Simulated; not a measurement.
SiS2 (layers cut from the bulk crystal), computed twice by G0W0.

The cell holds 12 atoms: 8 S and 4 Si. Its edges and angles: a = 7.683 Å, b = 5.859 Å, c = 29.500 Å, α = 90.0°, β = 90.0°, γ = 90.0°. It derives from SiS2. Vacuum lies along c.

```xyz
12
Lattice="7.6833 0.0000 0.0000 0.0000 5.8594 0.0000 0.0000 0.0000 29.5000" Properties=species:S:1:pos:R:3
S     4.9028    0.0654   13.1734
S     6.6221    2.9951   13.1734
S     0.8584    5.7825   13.3872
S     2.9832    2.8528   13.3872
Si    6.6403    4.9821   13.9868
Si    4.8846    2.0524   13.9868
Si    2.7986    3.0527   15.5132
Si    1.0430    0.1230   15.5132
S     6.8249    5.1820   16.1128
S     4.7001    2.2523   16.1128
S     1.0612    2.1100   16.3266
S     2.7805    5.0397   16.3266
```

The structure was relaxed with PBE-D3(BJ). The runs that relaxed it are not among those shown.

The first (start PBE, 2×2×1 mesh, 910 empty bands, screening to 45 eV, PAW set soft_1 files; 4 threads of Arm Neoverse V1, shared host) gave, on its mesh: starting gap 3.34 eV, G0W0 gap 5.44 eV, mean of 1 + 4πα/V (set by the cell height) 1.58, 9.9 min.

Question: The second changes empty bands from 910 to 423 and screening cutoff (eV) from 45.0 to 27.0. What does it give?

It gave: starting gap 3.34 eV, G0W0 gap 5.45 eV, mean of 1 + 4πα/V (set by the cell height) 1.58, 2.6 min. The G0W0 gap moves by +0.01 eV, +0.00 eV from the start and +0.01 eV from the correction. Σc changes by +0.19 eV at the valence top and +0.20 eV at the conduction bottom, and Σx − Vxc between them by +0.00 eV.

Limits: not at the basis limit; coarse mesh for a sheet.

[Paths, hosts, dates, memory and timing lines, banners, echoed tables and standing remarks are left out of the program output.]

[Logs are printed without paths, hosts, clocks, repeated set-up lines and the standing remarks that a program may print on its own settings, such as how far it seeks lower states.]

[Runs of the session that timed out or met a known fault of the program may be left out.]

[Cells called generated may have been cut or substituted from an entry of the Crystallography Open Database or the Materials Project.]

[Hosts, paths, dates, database ids (printed as entryN), source tags and the programs' standing remarks are cut or masked in the printed files.]
